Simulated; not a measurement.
**Formation energy and levels of the vacancy V_F in BaSnF6 (R-3)**

Wanted: the transition levels of a vacancy in BaSnF6 (R-3), from a cell of 64 host atoms with 1 F taken out.

Program: an electronic-structure code. Level of theory: place-levels on LDA runs: charge-transition levels and formation energies with image-charge correction and potential alignment at the atomic sites. Results are calculated unless marked as measured.

## 1. The structure

The cell holds 63 atoms: 8 Ba, 8 Sn and 47 F. Its edges and angles: a = 9.621 Å, b = 9.621 Å, c = 9.621 Å, α = 97.2°, β = 97.2°, γ = 97.2°. It derives from BaSnF6 (space group R-3). Nearest the centre at fractional (0.634, 0.577, 0.283): Sn50 at 1.97 Å, F51 at 2.66 Å, F55 at 2.66 Å, Ba56 at 2.72 Å, F38 at 2.72 Å, F21 at 2.72 Å, F7 at 2.77 Å, Ba49 at 2.83 Å.

Known beforehand: the electronic dielectric constant, (2.53, 2.53, 2.65), and the static one, (8.72, 8.72, 8.58), computed on the host (DFPT, LDA).

The cell's shortest repeat is 9.6 Å.

## 2. What was run first

Levels follow from differences of total energies between charge states, each relaxed by itself.

Each atom starts 0.03 Å or so off its site in a random direction. Forces are taken at the zone centre alone. The cell holds 1 electron more than the neutral one, with a uniform background that keeps it neutral on the whole.

One state's input; the others differ in charge, spin, start and seed, and in occupations where the table says so.

Input file qm1.relax/input.yaml:

```yaml
crystal:
  lattice:
    - [7.21726092, 4.1668875, 4.80695195]
    - [-7.21726092, 4.1668875, 4.80695195]
    - [0.0, -8.3337751, 4.80695187]
  atoms:
    - { symbol: Ba, position: [0.0, 0.0, 0.0] }
    - { symbol: Sn, position: [0.25, 0.25, 0.25] }
[... 2 atom lines left out ...]
    - { symbol: F, position: [0.42269629, 0.21671896, 0.36605105] }
[... 1 atom line left out ...]
    - { symbol: F, position: [0.36605105, 0.42269629, 0.21671896] }
[... 12 atom lines left out ...]
    - { symbol: F, position: [0.28328104, 0.63394895, 0.07730371] }
    - { symbol: F, position: [0.42269629, 0.71671896, 0.36605105] }
[... 3 atom lines left out ...]
    - { symbol: Ba, position: [0.0, 0.5, 0.5] }
[... 8 atom lines left out ...]
    - { symbol: Sn, position: [0.75, 0.25, 0.25] }
[... 3 atom lines left out ...]
    - { symbol: F, position: [0.71671896, 0.36605105, 0.42269629] }
    - { symbol: F, position: [0.86605105, 0.42269629, 0.21671896] }
    - { symbol: F, position: [0.57730371, 0.28328104, 0.13394895] }
[... 5 atom lines left out ...]
    - { symbol: F, position: [0.71671896, 0.36605105, 0.92269629] }
[... 2 atom lines left out ...]
    - { symbol: Ba, position: [0.5, 0.5, 0.0] }
    - { symbol: Sn, position: [0.75, 0.75, 0.25] }
    - { symbol: F, position: [0.78328104, 0.63394895, 0.07730371] }
    - { symbol: F, position: [0.92269629, 0.71671896, 0.36605105] }
    - { symbol: F, position: [0.71671896, 0.86605105, 0.42269629] }
    - { symbol: F, position: [0.86605105, 0.92269629, 0.21671896] }
    - { symbol: F, position: [0.57730371, 0.78328104, 0.13394895] }
    - { symbol: Ba, position: [0.5, 0.5, 0.5] }
[... 2 atom lines left out ...]
    - { symbol: F, position: [0.78328104, 0.63394895, 0.57730371] }
[... 3 atom lines left out ...]
    - { symbol: F, position: [0.57730371, 0.78328104, 0.63394895] }
  host:
    repeats: [2, 2, 2]
    atoms:
      - { symbol: Ba, position: [0.0, 0.0, 0.0] }
      - { symbol: Sn, position: [0.5, 0.5, 0.5] }
      # ... 6 more atoms of the perfect host
total_charge: -1
basis:
  ecutwfc: 420
  xc_grid: 2
hamiltonian:
  xc: lda
kpoints:
  mp_grid: { grid: [1, 1, 1] }
scf:
  occupations: { method: fixed }
  max_iter: 60
output:
  forces: true
  charged_corrections:
    epsilon: [2.53, 2.53, 2.65]
    static_epsilon: [8.72, 8.72, 8.58]
    defect_position: [0.635119, 0.58194, 0.284689]
relax:
  f_tol: 0.02
  max_steps: 80
  random_displacement: { amplitude: 0.03, seed: 2699 }
checkpoint:
  write: "../qm1.relax.run"
  compress: false
  write_wavefunctions: true
  write_every: 100000
```

Started as:

```sh
dft run input.yaml --threads 4 --pin off --max-ram 6594MiB --backend cpu --events-out ev --progress --plain --runs-dir out
```

Defect states can disperse in a cell of this size, so the energy is taken again at a 2×2×2 shifted mesh, on the relaxed structure.

The run of this state that the levels use, under LDA:

Input file qm1.point/input.yaml:

```yaml
crystal:
  checkpoint: "../qm1.relax.run"
  host: checkpoint
total_charge: -1
basis:
  ecutwfc: 420
  xc_grid: 2
hamiltonian:
  xc: lda
kpoints:
  mp_grid: { grid: [2, 2, 2], shift: [0.5, 0.5, 0.5] }
scf:
  occupations: { method: fermi_dirac, width: 0.01 }
  max_iter: 60
output:
  forces: true
  eigenvalues: true
  charged_corrections:
    epsilon: [2.53, 2.53, 2.65]
    static_epsilon: [8.72, 8.72, 8.58]
    defect_position: [0.635119, 0.58194, 0.284689]
  eigenstates: { localisation: true }
  populations: true
  band_densities: [{ bands: [v1, v1] }, { bands: [c1, c1] }]
  write_density: true
  write_potential: true
  volumetric_format: npy
checkpoint:
  write: "../qm1.point.run"
  compress: false
  write_wavefunctions: false
  write_every: 100000
```

Relaxations under LDA at the zone centre alone; times on 4 threads of Arm Neoverse V1, shared host:

```
charge  moment (μB)  occupations    outcome  steps  largest displacement against the far atoms (Å)  time
    −1            0        fixed  converged      8                                            0.38  56 s
     0            1        fixed  converged      6                                            0.21  82 s
    +1            0        fixed  converged      7                                            0.31  48 s
```

Single points under LDA at a 2×2×2 shifted mesh; times on 4 threads of Arm Neoverse V1, shared host:

```
charge  moment (μB)  occupations    outcome     time
    −1            0  fermi-dirac  converged    2 min
     0            1  fermi-dirac  converged  4.9 min
    +1            0  fermi-dirac  converged  1.8 min
```

Distances (Å) from the ideal centre to the nearest atoms after relaxation with LDA:

```
charge  moment (μB)       1.      2.      3.      4.      5.      6.
    −1            0  Sn 1.60  F 2.57  F 2.61  F 2.70  F 2.73  F 2.76
     0            1  Sn 1.84  F 2.51  F 2.59  F 2.61  F 2.62  F 2.70
    +1            0  Sn 2.26  F 2.41  F 2.47  F 2.49  F 2.65  F 2.67
```

## 3. Placing the levels, LDA

A charged cell interacts with its images and the background, and its potential has another zero than the host's. place-levels removes the first by a point-charge model, screened by the static dielectric constant since the ions have relaxed around the charge, and the second by comparing potentials at atoms far from the defect.

The host is a run of the defect-free crystal in the same cutoffs, grids and k-points, so that basis and sampling errors cancel in part in the differences. The host is run in a cell of 8 atoms on a matching mesh. Its band edges are searched through the zone by a band path, so the gap is smaller than, or equal to, that on the mesh. Chemical potentials are energies per atom of F (F2 molecule), run with the same functional and cutoff.

Input file levels.point.yaml:

```yaml
host:
  run: host.point.run
states: [qm1.point.run, q0_M1.point.run, qp1.point.run]
geometry_from:
  qm1.point.run: qm1.relax.run
  q0_M1.point.run: q0_M1.relax.run
  qp1.point.run: qp1.relax.run
  host.point.run: host.relax.run
chemical_potentials:
  F:
    energy: -790.693682
    dataset: <sha256 of the dataset>
```

Started as:

```sh
dft place-levels levels.point.yaml -- --threads 4 --pin off --max-ram 6594MiB
```

Numbers of over 12 decimals in the logs are rounded to 6 here.

Output:

```text
[... repeated set-up lines and file paths are left out, and long positions are rounded to six places ...]
(+1/0) 3.942 eV above the valence edge, 1.473 eV under the conduction edge
(0/-1) 4.014 eV above the valence edge, 1.401 eV under the conduction edge
formation energy of charge +1: +0.945 eV with the Fermi level at the valence edge
formation energy of charge 0: +4.887 eV with the Fermi level at the valence edge
formation energy of charge -1: +8.901 eV with the Fermi level at the valence edge
  edges by lda, gap 5.415 eV; the host is sampled to repeats of 25.45 Å
  the defect's cells are sampled to repeats of 25.45 Å, like sampling
  charge +1: -130650.1889 eV with its correction of +0.126 eV, at epsilon [8.72, 8.72, 8.58], aligned at sites: -0.1217 eV, mean over 31 atomic sites at or beyond 4.81 Å from the host's site at [0.6339, 0.5773, 0.2833] by the defect at [0.6351, 0.5819, [...]
  charge 0: +0.000 eV for its dipole among its images, +0.000 omitted
  charge -1: -130634.6125 eV with its correction of +0.310 eV, at epsilon [8.72, 8.72, 8.58], aligned at sites: -0.0623 eV, mean over 31 atomic sites at or beyond 4.81 Å from the host's site at [0.6339, 0.5773, 0.2833] by the defect at [0.6351, 0.5819, [...]
  of states[2] (qp1.point.run): how wide its charge is, is not read beside other atoms or cores, and a band state would take no correction. [...]
  of states[0] (qm1.point.run): how wide its charge is, is not read beside other atoms or cores, and a band state would take no correction. [...]
```

Elapsed: 0.2 s, on 4 threads of Arm Neoverse V1, shared host.

Levels between the charges placed, in eV above the valence top:

```
     gap (eV)  (+1/0)  (0/−1)
LDA      5.42    3.94    4.01
```

Corrections by state:

```
charge  moment (μB)  image terms and alignment (eV)  band filling (eV)                               ε used  over the lowest of its charge, as the program ranks them, band filling apart (eV)
    +1          0.0                           0.126                  -  principal values (8.58, 8.72, 8.72)                                                                              0.000
     0          1.0                           0.000                  -                                    -                                                                              0.000
    −1          0.0                           0.310                  -  principal values (8.58, 8.72, 8.72)                                                                              0.000
```

From the program's caveats on the states, each cut to its opening words:

- charge +1, −1: how wide its charge is, is not read beside other atoms or cores, and a band state would take no correction
- charge +1: its alignment with the host at atomic sites is doubtful: the mean over the far sites moves by +0.0606 eV from their farther parts to their nearer, more than [...]
- charge −1: its alignment with the host at atomic sites is doubtful: the mean over the far sites moves by -0.0742 eV from their farther parts to their nearer, more than [...]

Chemical potentials of the elements' reference phases, run alike. Formation energy by charge state (elemental references; gap 5.42 eV):

```
charge  at valence top (eV)  at conduction bottom (eV)  correction included (eV)
    +1                 0.95                       6.36                      0.13
     0                 4.89                       4.89                      0.00
    −1                 8.90                       3.49                      0.31
```

| Fermi level (eV) | lowest formation energy (eV) |
| --- | --- |
| 0.00 | 0.95 |
| 0.49 | 1.44 |
| 0.98 | 1.93 |
| 1.48 | 2.42 |
| 1.97 | 2.91 |
| 2.46 | 3.40 |
| 2.96 | 3.90 |
| 3.45 | 4.39 |
| 3.94 | 4.88 |
| 4.43 | 4.47 |
| 4.92 | 3.98 |
| 5.42 | 3.49 |

The lowest state changes at 3.94 eV (+1/0) and 4.01 eV (0/−1) above the valence top.

## 4. Effect of the sampling

The relaxations' own energies give the levels at their sampling, for comparison.

Input file levels.relax_mesh.yaml:

```yaml
host:
  run: host.relax.run
states: [qm1.relax.run, q0_M1.relax.run, qp1.relax.run]
chemical_potentials:
  F:
    energy: -790.693682
    dataset: <sha256 of the dataset>
```

Started as:

```sh
dft place-levels levels.relax_mesh.yaml -- --threads 4 --pin off --max-ram 6594MiB
```

Output:

```text
(+1/0) 3.897 eV above the valence edge, 1.516 eV under the conduction edge
(0/-1) 3.951 eV above the valence edge, 1.461 eV under the conduction edge
formation energy of charge +1: +0.944 eV with the Fermi level at the valence edge
formation energy of charge 0: +4.841 eV with the Fermi level at the valence edge
formation energy of charge -1: +8.793 eV with the Fermi level at the valence edge
  edges by lda, gap 5.413 eV; the host is sampled to repeats of 9.62 Å
[... the lines on each state left out ...]
```

The job ended after 0.11 s (4 threads).

Levels between neighbouring charges, in eV above the valence top:

```
                       gap (eV)  (+1/0)  (0/−1)
the zone centre alone      5.41    3.90    3.95
 a 2×2×2 shifted mesh      5.42    3.94    4.01
```

Going from the zone centre alone to a 2×2×2 shifted mesh moves the levels that carry no band-filling term by up to 0.06 eV and formation energies against the elements by up to 0.11 eV.

## 5. Another choice

A choice is tested by changing it alone.

levels.try0.yaml is levels.point.yaml with these lines changed:

```diff
+epsilon: 500.0
+static_epsilon: 500.0
```

Started as:

```sh
dft place-levels levels.try0.yaml -- --threads 4 --pin off --max-ram 6594MiB
```

Output:

```text
(+1/0) 4.101 eV above the valence edge, 1.314 eV under the conduction edge; not on the lower envelope
(0/-1) 3.855 eV above the valence edge, 1.560 eV under the conduction edge; not on the lower envelope
[...]
formation energy of charge +1: +0.786 eV with the Fermi level at the valence edge
formation energy of charge 0: +4.887 eV with the Fermi level at the valence edge
formation energy of charge -1: +8.742 eV with the Fermi level at the valence edge
  edges by lda, gap 5.415 eV; the host is sampled to repeats of 25.45 Å
[... the lines on each state left out ...]
```

The job ended after 0.2 s (4 threads of Arm Neoverse V1, shared host).

The change: a very large dielectric constant, which removes the point-charge term and changes the alignment.

Levels in eV above the valence top; the changed ones are not the defect's:

```
           gap (eV)  (+1/0)  (0/−1)
  changed      5.42    4.10    3.85
as set up      5.42    3.94    4.01
```

The largest shift is 0.16 eV.

## 6. What came out

```json
{
  "gap of the host": "5.42 eV (LDA)",
  "level (plus 1/0)": "3.94 eV above the valence top",
  "level (0/minus 1)": "4.01 eV above the valence top",
  "lowest of the charges placed, just above the valence top (0.02 eV)": "+1",
  "lowest of the charges placed, just below the conduction bottom (0.02 eV)": "−1",
  "lowest formation energy at mid-gap of the charges run, elemental references": "3.65 eV"
}
```

In words: Of the charges placed (−1, 0 and +1), the lowest changes at 3.94 eV (+1/0) and 4.01 eV (0/−1) above the valence top, in a gap of 5.42 eV. Charges above +1 and below −1 were not placed, so these runs say nothing of levels that involve them. States placed: +1 at 0 μB; 0 at 1 μB; −1 at 0 μB. Other spin states or structures, where not listed, weren't placed. Going from the zone centre alone to a 2×2×2 shifted mesh moves the levels that carry no band-filling term by up to 0.06 eV and formation energies against the elements by up to 0.11 eV. The program doubts the alignment of potentials for at least one state, a sign that the cell is small. Keep in mind: LDA makes the gap too small and tends to spread out bound carriers; where a gas molecule sets a chemical potential or the host's formation energy, its binding is uncorrected; spin–orbit coupling, which can matter with heavy atoms, is left out; force components of up to 0.12 eV/Å remain in a run at the final settings.

[Logs are printed without paths, hosts, clocks, repeated set-up lines and the standing remarks that a program may print on its own settings, such as how far it seeks lower states.]

[Hosts, paths, dates, database ids (printed as entryN), source tags and the programs' standing remarks are cut or masked in the printed files.]

[Where a table of states has a column of steps, it counts the stored structures, which are thinned; the runs took as many ionic steps or more.]

[A defect's name tells the site on which it was built; relaxed atoms can leave that site.]

[For some hosts the program warned that the k-mesh of the response run may be too coarse for force constants and the static dielectric constant; such warnings are not shown here.]
